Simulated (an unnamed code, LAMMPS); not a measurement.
# A ladder of settings on Li+ TFSI- in sulfolane at 300 K (166 atoms)

Aim: see how far forces, energy, pressure and gap of Li+ TFSI- in sulfolane at 300 K (166 atoms) move when the settings change, and what each change costs. A setting counts as converged where the r.m.s. difference of forces stays under 1 % of the r.m.s. force.

Method: Kohn-Sham DFT, PBE+D3(BJ), PAW (set soft_2), plane waves, in the unnamed code.

**1. Set-up**

The cell holds 166 atoms: 24 O, 12 S, 42 C, 80 H, 1 N, 6 F and 1 Li. Its edges and angles: a = 12.246 Å, b = 12.246 Å, c = 12.246 Å, α = 90.0°, β = 90.0°, γ = 90.0°. 10 sulfolane, 1 Li+, 1 TFSI- placed at random, at 1.35 g/cm³; overlaps pushed apart, then 10 ps at 550 K with Joung-Cheatham ions (J. Phys. Chem. B 112, 9020 (2008)); MMFF94 bonds, angles, torsions, charges and radii (Halgren, J. Comput. Chem. 17, 490 (1996)) in harmonic and 12-6 forms; charges of ions scaled by 0.8. Snapshot after 30 ps at 300 K and fixed volume.

Limits known from the start: The network of contacts between molecules at the start is that of the classical potential that made the cell, and needn't be the one that DFT or experiment would give. The density was typed from a rule of thumb and may lie off the real one at this temperature. Sampling is at Γ alone, for a cell whose shortest periodic width is 12 Å.

**2. The classical run that made the cell**

A classical potential makes the cell.

This step: classical MD, Joung-Cheatham ions (J. Phys. Chem. B 112, 9020 (2008)); MMFF94 bonds, angles, torsions, charges and radii (Halgren, J. Comput. Chem. 17, 490 (1996)) in harmonic and 12-6 forms; charges of ions scaled by 0.8 (LAMMPS 22 Jul 2025 - Update 4).

Input file in.lmp:

```
# Li+ TFSI- in sulfolane
units real
atom_style full
boundary p p p
bond_style harmonic
angle_style harmonic
dihedral_style opls
improper_style harmonic
special_bonds lj 0 0 0.5 coul 0 0 0.75
read_data data.lmp
neigh_modify delay 0 every 1 check yes one 4000
comm_modify cutoff 12.0
timestep 0.5
thermo_style custom step time temp pe press density
thermo_modify norm yes
# push overlapping molecules apart
pair_style soft 2.6
pair_coeff * * 0.0
variable a equal ramp(1,60)
fix ad all adapt 1 pair soft a * * v_a
velocity all create 550 262886 mom yes dist gaussian
fix lim all nve/limit 0.03
fix lan all langevin 550 550 50 262887 zero yes
thermo 1000
run 3000 post no
unfix ad
pair_style lj/cut/coul/long 9.0
pair_modify mix arithmetic tail yes
pair_coeff 1 1 0.0763 3.0960   # O
pair_coeff 2 2 0.2681 3.4180   # S
pair_coeff 3 3 0.0678 3.3680   # C
pair_coeff 4 4 0.0216 2.5400   # H
pair_coeff 5 5 0.0721 3.5530   # N
pair_coeff 6 6 0.0801 2.5590   # F
# [... 19 lines left out ...]
compute msd all msd com yes
thermo 7500
fix md all nvt temp 300 300 100
run 30000 post no
print "== T300: mean square displacement over the hold $(c_msd[4]:%.2f) A^2"
unfix md
uncompute msd
write_dump all custom T300.dump id type xs ys zs modify sort id
```

On the command line:

```console
$ lmp -in in.lmp -log none -nocite
```

Numbers of over 12 decimals in the logs are rounded to 6 here.

Output:

```text
LAMMPS (22 Jul 2025 - Update 4)
Reading data file ...
  orthogonal box = (0 0 0) to (12.24636 12.24636 12.24636)
  166 atoms
  orthogonal box = (0 0 0) to (12.24636 12.24636 12.24636)
  164 bonds
  325 angles
  434 dihedrals
   Step          Time           Temp          PotEng         Press         Density
         0   0              550            0.55565251    -4076.0223      1.3460014
      1000   500            522.33067      2.2638382      29436.556      1.3460014
      2000   1000           524.72437      1.9828787      22883.226      1.3460014
      3000   1500           466.83851      1.9743787      36797.895      1.3460014
PPPM initialization ...
  G vector (1/distance) = 0.30506244
  grid = 8 8 8
  estimated relative force accuracy = 2.2748959e-05
   Step          Time           Temp          PotEng         Press         Density
      3000   1500           466.83851      1.4735277      14936.6        1.3460014
      3100   1550           466.83851     -0.48799684     10082.314      1.3460014
      3200   1600           466.83851     -0.62056896     6917.7755      1.3460014
      3300   1650           466.83851     -0.66203479     5361.8205      1.3460014
Minimization stats:
[... 9 lines left out ...]
WARNING: Bond/angle/dihedral extent > half of periodic box length
WARNING: Bond/angle/dihedral extent > half of periodic box length
   Step          Time           Temp          PotEng         Press         Density
      2000   1000           500.89789      0.9306844      8467.3478      1.3460014
[... 5 lines left out ...]
WARNING: Bond/angle/dihedral extent > half of periodic box length
WARNING: Bond/angle/dihedral extent > half of periodic box length
   Step          Time           Temp          PotEng         Press         Density
[... 4 lines left out ...]
WARNING: Bond/angle/dihedral extent > half of periodic box length
WARNING: Bond/angle/dihedral extent > half of periodic box length
   Step          Time           Temp          PotEng         Press         Density
[... 2 lines left out ...]
     30000   29000          265.66199     -0.039146452    1239.4774      1.3460014
     37500   36500          293.82815      0.059078065   -198.46083      1.3460014
     45000   44000          297.25734      0.11666939    -1707.1587      1.3460014
     47000   46000          317.37896     -0.02722998     3424.9762      1.3460014
== T300: mean square displacement over the hold 2.52 A^2
```

The input also reads data.lmp (atoms, bonds and types; not printed here).

**3. Plane-wave single point**

The first run fixes the reference, at a cutoff of 420 eV.

Input file input.yaml:

```yaml
crystal:
  lattice:
    - [12.24636, 0.0, 0.0]
    - [0.0, 12.24636, 0.0]
    - [0.0, 0.0, 12.24636]
  atoms:
    - { symbol: O, position: [0.23516, 0.62149, 0.53236] }
    - { symbol: S, position: [0.33435, 0.62293, 0.59921] }
    - { symbol: O, position: [0.33131, 0.64685, 0.71459] }
    - { symbol: C, position: [0.40833, 0.50578, 0.57764] }
    - { symbol: C, position: [0.51558, 0.54266, 0.5237] }
    - { symbol: C, position: [0.48763, 0.65019, 0.4623] }
    - { symbol: C, position: [0.42241, 0.71723, 0.53686] }
    - { symbol: H, position: [0.3498, 0.4531, 0.5347] }
    - { symbol: H, position: [0.43121, 0.46371, 0.65738] }
    - { symbol: H, position: [0.5798, 0.56613, 0.58627] }
    - { symbol: H, position: [0.54644, 0.48264, 0.46685] }
    - { symbol: H, position: [0.55699, 0.70196, 0.43707] }
    - { symbol: H, position: [0.44137, 0.62998, 0.38561] }
    - { symbol: H, position: [0.38279, 0.78184, 0.49314] }
    - { symbol: H, position: [0.4719, 0.7543, 0.606] }
    - { symbol: O, position: [0.48623, 0.27113, 0.60629] }
    - { symbol: S, position: [0.44854, 0.21974, 0.5052] }
    - { symbol: O, position: [0.3484, 0.25351, 0.45744] }
    - { symbol: C, position: [0.55327, 0.22528, 0.40765] }
    - { symbol: C, position: [0.56412, 0.11785, 0.36469] }
    - { symbol: C, position: [0.54958, 0.03791, 0.4619] }
    - { symbol: C, position: [0.45064, 0.07791, 0.52468] }
    - { symbol: H, position: [0.62037, 0.2537, 0.45341] }
    - { symbol: H, position: [0.52785, 0.27779, 0.33714] }
    - { symbol: H, position: [0.49546, 0.10442, 0.30831] }
    - { symbol: H, position: [0.64319, 0.10982, 0.32662] }
    - { symbol: H, position: [0.53414, 0.95744, 0.44027] }
    - { symbol: H, position: [0.621, 0.05089, 0.51888] }
    - { symbol: H, position: [0.467, 0.06539, 0.6109] }
    - { symbol: H, position: [0.37441, 0.03894, 0.4982] }
    - { symbol: O, position: [0.35098, 0.97142, 0.10039] }
    - { symbol: S, position: [0.3785, 0.89375, 0.1879] }
    [... 128 atom lines left out ...]
    - { symbol: O, position: [0.61115, 0.38671, 0.9644] }
    - { symbol: C, position: [0.53153, 0.57295, 0.88088] }
    - { symbol: F, position: [0.53199, 0.56973, 0.76878] }
    - { symbol: F, position: [0.43045, 0.53151, 0.91199] }
    - { symbol: F, position: [0.53257, 0.67828, 0.91547] }
    - { symbol: Li, position: [0.76644, 0.44328, 0.66118] }
kpoints:
  mp_grid: { grid: [1, 1, 1] }
hamiltonian:
  xc: pbe
  dispersion: d3bj
scf:
  occupations: { method: fixed }
output:
  forces: true
  stress: true
  populations: intrinsic
  dos:
    method: { smearing: { sigma: 0.08 } }
    de: 0.1
    projected: { site_lists: { C: [C], F: [F], H: [H], Li: [Li], "N": ["N"] } }
  eigenvalues: true
  write_density: true
  write_potential: true
  volumetric_format: npy
```

On the command line:

```console
$ dft run input.yaml --threads 4 --pin off --max-ram 15872MiB --backend cpu --events-out ev --progress --plain --runs-dir out
```

Output:

```text
Engine: dft, aarch64-unknown-linux-gnu
Pseudopotentials: kind: paw
Pseudopotential: O, paw, valence charge 6, recommended cutoff 420 eV (normal), O.paw
Pseudopotential: S, paw, valence charge 6, recommended cutoff 420 eV (normal), S.paw
Pseudopotential: C, paw, valence charge 4, recommended cutoff 420 eV (normal), C.paw
Pseudopotential: H, paw, valence charge 1, recommended cutoff 420 eV (normal), H.paw
Pseudopotential: N, paw, valence charge 5, recommended cutoff 420 eV (normal), N.paw
Pseudopotential: F, paw, valence charge 7, recommended cutoff 420 eV (normal), F.paw
Pseudopotential: Li, paw, valence charge 3, recommended cutoff 420 eV (normal), Li.paw
[... 5 lines on functional and potentials left out ...]
Crystal: 166 atoms, lattice volume = 1836.627 Å³
Basis set: ecut = 420 eV, 35825 PW (Γ), exchange–correlation on 180×180×180 points (8 copies of the dense FFT grid, shifted against one another)
Bands: 423, of which v1, the nominal top of the filled ones, is band 257 counted from 1 (256 counted from 0)
Symmetry: 1 space group operations
Space group: P1 (ITA 1), of the structure as read, at distance tolerance 1.2e-4 Å
k-points: 1
[... 15 lines on functional and potentials left out ...]
Initial density: superposition of atomic densities (neutral atoms: chi_scale 0, normalization atom), corrected by the library's trained network
Initial wavefunctions: pseudopotential atomic-orbital guess
Functional: x = pbe(κ = 0.804, μ = 0.219515), c = pbe(β = 0.066725)
SCF iter   1: F=—  HF=-41688.736518 eV  |F-HF|=—  |Δ(HF+E_count)|=         —  Δρ=7.07e-3  dr2=1.09e0  ethr=1.77e-3  ⟨swp⟩=5.0  Hψ=1598  notcnv=0  defer=163
preconditioner: auto → Resta (q_TF=auto, 2.207 Å⁻¹)  ε∞=2.5  [insulator: Δε(μ)=5.468 eV  Ē_g=15.846 eV  n_scr=340 (ndim 8)  ℏωp=19.4 eV  f_vac=0.255  ε∞_Penn≈2.5]
SCF iter   2: F=—  HF=-41688.430932 eV  |F-HF|=—  |Δ(HF+E_count)|=   3.06e-1  Δρ=3.87e-3  dr2=2.03e-1  ethr=2.12e-4  ⟨swp⟩=2.0  Hψ=728  notcnv=0  defer=164
SCF iter   3: F=—  HF=-41688.416760 eV  |F-HF|=—  |Δ(HF+E_count)|=   1.42e-2  Δρ=1.52e-3  dr2=5.72e-2  ethr=3.95e-5  ⟨swp⟩=3.0  Hψ=514  notcnv=0  defer=164
SCF iter   4: F=—  HF=-41688.412161 eV  |F-HF|=—  |Δ(HF+E_count)|=   4.60e-3  Δρ=4.68e-4  dr2=5.17e-3  ethr=1.11e-5  ⟨swp⟩=4.0  Hψ=419  notcnv=0  defer=164
SCF iter   5: F=—  HF=-41688.411586 eV  |F-HF|=—  |Δ(HF+E_count)|=   5.74e-4  Δρ=3.10e-4  dr2=1.93e-3  ethr=1.00e-6  ⟨swp⟩=2.0  Hψ=731  notcnv=0  defer=164
SCF iter   6: F=—  HF=-41688.411205 eV  |F-HF|=—  |Δ(HF+E_count)|=   3.82e-4  Δρ=1.26e-4  dr2=3.04e-4  ethr=3.75e-7  ⟨swp⟩=2.0  Hψ=513  notcnv=0  defer=164
SCF iter   7: F=—  HF=-41688.411130 eV  |F-HF|=—  |Δ(HF+E_count)|=   7.47e-5  Δρ=3.70e-5  dr2=2.75e-5  ethr=5.92e-8  ⟨swp⟩=2.0  Hψ=504  notcnv=0  defer=164
SCF iter   8: F=—  HF=-41688.414485 eV  |F-HF|=—  |Δ(HF+E_count)|=   3.36e-3  Δρ=2.09e-5  dr2=7.40e-6  ethr=5.36e-9  ⟨swp⟩=2.0  Hψ=518  notcnv=0  defer=164
SCF iter   9: F=—  HF=-41688.414484 eV  |F-HF|=—  |Δ(HF+E_count)|=   1.33e-6  Δρ=5.74e-6  dr2=6.40e-7  ethr=1.44e-9  ⟨swp⟩=2.0  Hψ=516  notcnv=0  defer=164
SCF iter  10: F=—  HF=-41688.414484 eV  |F-HF|=—  |Δ(HF+E_count)|=   7.53e-8  Δρ=3.78e-6  dr2=2.53e-7  ethr=1.25e-10  ⟨swp⟩=2.0  Hψ=510  notcnv=0  defer=164
SCF iter  11: F=-41688.414484 eV  HF=-41688.414484 eV  |F-HF|=8.41e-9  |Δ(HF+E_count)|=   4.24e-8  Δρ=1.13e-6  dr2=2.32e-8  ethr=1.95e-11  ⟨swp⟩=19.0  Hψ=4221  notcnv=0
SCF 1 converged in 11 iterations: F = -41688.414484 eV  dr2 = 2.32e-8
  greatest PAW one-centre occupation: 1.000 electrons in one spin orbital (limit 2), on the Li atom at site 165 (counted from 0), in its partial waves of l = 0
WARN: The input density's exchange-correlation potential varies sharply where the density is thin. Do not read a vacuum level from v_tot or v_xc, or from such a field of the output density. On a cell that repeats whose density bears no net charge and no dipole along the vacuum's axis use v_es (v_loc + v_h of the components); [...]
SCF converged after 11 iterations
Free energy (F): -41688.414484 eV
Harris-Foulkes:  -41688.414484 eV  (|F-HF|=8.41e-9)
Internal energy: -41688.414484 eV  (E = F + TS)
E sigma→0 (E₀):  -41688.414484 eV
Fermi energy:    -0.503483 eV
--- Per-component energies (eV) ---
  E_band       = -4022.928397
  E_kinetic    = 12017.019100
  E_local      = -42291.929302  (includes V_loc(G=0)·N_el)
  E_nonlocal   = 3205.570564
  E_hartree    = 16121.608947
  E_xc         = -6260.849248
  E_vxc        = -7489.718763  (∫ρ·V_xc dr)
  E_paw        = -16580.802835  (= ΣΔE_a)
  E_vpaw       = -1707.050867  (= ΣTr[D̂ρ^β])
  E_aug_tail   = -0.039352  (compensation charges beyond the density's cutoff)
  E_ewald      = -7888.645038
  E_disp       = -10.347319  (pairwise vdW)
  E_smearing   = -0.000000  (= −TS)
  E_closure    = 0.000000  (closes the sum)
  Σ components = -41688.414484   (vs F -41688.414484, Δ=0.00e0)
--- Forces (eV/Å), atoms counted from 1 ---
  atom   1  O     -0.40127885    -0.49551570     0.28069803
  atom   2  S     -1.31046488     2.03242293     0.06700105
  atom   3  O     -0.84026307     0.05861387     1.10254447
  atom   4  C      1.31801653    -1.99149577     1.17290581
  atom   5  C      0.36308720     1.15585153    -0.21540183
  atom   6  C      0.99405207    -0.78178329    -1.51768896
  atom   7  C      0.89237119     1.08154945     1.27557602
  atom   8  H      0.63165055    -0.20124863    -0.47724511
  atom   9  H     -0.78031417     0.63527984    -1.03156358
  atom  10  H     -0.81166648    -0.69677447    -0.65015358
  atom  11  H      0.35918255    -0.39487048    -0.08360935
  atom  12  H      0.22044492    -0.65921853    -0.17956153
  atom  13  H      0.30197151     0.22221973     0.58038585
  atom  14  H     -0.81795615     0.49524736     0.04841629
[...]
atom 165  F      0.26948437    -0.58743801    -0.66203510
  atom 166  Li     0.44160707    -0.23815068     0.24792446
  max |Σ_I F_I| component: 1.65e-4 eV/Å
--- Stress (GPa, compression-positive) ---
        4.615984      -0.671149      -0.350907
       -0.671149       3.185347      -0.443283
       -0.350907      -0.443283       2.901379
  P = ⅓ Tr σ = 3.5676 GPa (35.676 kbar)
--- Band table (eV) ---
  k-point 0: bands = ["-43.4176", "-27.1037", "-27.0275", "-25.1086", [... 407 levels ...], "11.3378", "11.3560", "11.3942", "11.4227", "11.4682", "11.4947", "11.5284", "11.6022", "11.6060", "11.6262", "11.6731", "11.7039"]
--- intrinsic populations: 166 sites ---
  site symbol       q [e]
     0      O      6.9331
     1      S      3.9178
     2      O      6.9260
[...]
165     Li      2.2594
  spilling = 0.000000 (of n_electrons = 514.000000)
```

Run time: 35 s. Hardware: 4 threads of Arm Neoverse V2, shared host; peak memory 2.6 GiB.

Reading the cycles: dr2 is the Hartree energy of the density residual (eV), the measure of convergence; HF is the Harris–Foulkes estimate of the energy, which meets the free energy F at convergence.

The program notes that the exchange-correlation potential is rough where the density is thin.

Read from the output:

| Item | Value |
| --- | --- |
| free energy | -41688.4145 eV |
| free energy per atom | -251.1350 eV/atom |
| SCF cycles | 11 |
| pressure | 3.568 GPa |
| r.m.s. force component | 0.9216 eV/Å |
| longest force | 3.793 eV/Å |
| Fermi energy | -0.5035 eV |
| gap (highest filled to lowest empty level) | 5.253 eV |

The r.m.s. force component of 0.92 eV/Å and the pressure of 3.6 GPa set the scale for the differences below.

**4. Functional r2SCAN+D3(BJ) (500 eV)**

The meta-GGA r2SCAN uses the kinetic energy density as well as the density and its gradient. Besides, the parameters of the dispersion term change with the functional and the cutoff goes from 420 to 500 eV.

This step: Kohn-Sham DFT, r2SCAN+D3(BJ), PAW (set soft_2), plane waves (unnamed code).

input.yaml, the sections that differ from step 3:

```yaml
hamiltonian:
  xc: r2scan
  dispersion: d3bj
output:
  forces: true
  stress: true
  populations: intrinsic
  dos:
    method: { smearing: { sigma: 0.1 } }
    de: 0.1
    projected: { site_lists: { C: [C], F: [F], H: [H], Li: [Li], "N": ["N"] } }
  eigenvalues: true
# crystal, kpoints, scf: as in step 3
```

Output:

```text
Warning: the engine holds no damping parameters fitted to this dispersion correction and functional, so the run takes those fitted to r2scan beside the three-body term, which d3bj leaves out (hamiltonian.dispersion, under Limitations)
[...]
Crystal: 166 atoms, lattice volume = 1836.627 Å³
Basis set: ecut = 500 eV, 46681 PW (Γ), exchange–correlation on 360×360×360 points (64 copies of the dense FFT grid, shifted against one another)
Bands: 423, of which v1, the nominal top of the filled ones, is band 257 counted from 1 (256 counted from 0)
Symmetry: 1 space group operations
[...]
k-points: 1
[...]
SCF iter   1: F=—  HF=-41803.354711 eV  |F-HF|=—  |Δ(HF+E_count)|=         —  Δρ=1.09e-2  dr2=2.68e0  dr2_τ=1.42e1  ethr=1.77e-3  ⟨swp⟩=5.0  Hψ=1692  notcnv=0  defer=163
[...]
SCF iter  10: F=—  HF=-41801.656487 eV  |F-HF|=—  |Δ(HF+E_count)|=   2.31e-6  Δρ=3.49e-6  dr2=2.33e-7  dr2_τ=2.64e-8  ethr=1.95e-11  ⟨swp⟩=19.0  Hψ=3284  notcnv=0
SCF iter  11: F=-41801.656487 eV  HF=-41801.656487 eV  |F-HF|=6.31e-8  |Δ(HF+E_count)|=   2.39e-7  Δρ=1.32e-6  dr2=3.55e-8  dr2_τ=3.44e-9  ethr=1.95e-11  ⟨swp⟩=5.0  Hψ=1546  notcnv=0
SCF 1 converged in 11 iterations: F = -41801.656487 eV  dr2 = 3.55e-8
[...]
SCF converged after 11 iterations
Free energy (F): -41801.656487 eV
[...]
Internal energy: -41801.656487 eV  (E = F + TS)
E sigma→0 (E₀):  -41801.656487 eV
Fermi energy:    -0.854373 eV
[...]
Σ components = -41801.656487   (vs F -41801.656487, Δ=0.00e0)
--- Forces (eV/Å), atoms counted from 1 ---
  atom   1  O      0.22603439    -0.49787772     0.73941354
  atom   2  S     -1.66505882     2.21678397     0.26818433
  atom   3  O     -0.85422883    -0.11301692     0.38653991
  atom   4  C      1.19029127    -2.04120523     1.30055196
[...]
atom 166  Li     0.46675071    -0.23469334     0.25299940
  max |Σ_I F_I| component: 1.70e-4 eV/Å
--- Stress (GPa, compression-positive) ---
        2.674949      -0.663574      -0.624866
       -0.663574       0.961858      -0.525059
       -0.624865      -0.525059       0.654434
  P = ⅓ Tr σ = 1.4304 GPa (14.304 kbar)
--- Band table (eV) ---
[...]
--- intrinsic populations: 166 sites ---
  site symbol       q [e]
     0      O      6.9512
     1      S      3.8825
     2      O      6.9453
[...]
165     Li      2.2494
  spilling = 0.000000 (of n_electrons = 514.000000)
```

It took 82 s on 4 threads; peak memory 5 GiB.

Notices of the run: dispersion damping borrowed.

Forces differ from the reference by 219 meV/Å r.m.s., 24 % of their size; the pressure by -2.1 GPa and the gap by +0.52 eV. It took 82 s and 11 cycles; the reference's time can't be set against it, since the two runs asked for unlike analyses.

(Part 1 of 3 ends here.)

[Logs are printed without paths, hosts, clocks, repeated set-up lines and the standing remarks that a program may print on its own settings, such as how far it seeks lower states.]

[Hosts, paths, dates, database ids (printed as entryN), source tags and the programs' standing remarks are cut or masked in the printed files.]

[The MMFF94 radii named for the starting cell were scaled by 0.96; in molecules described by MMFF94, hydrogen bound to N, O or S took a small fixed 12-6 site in their place.]
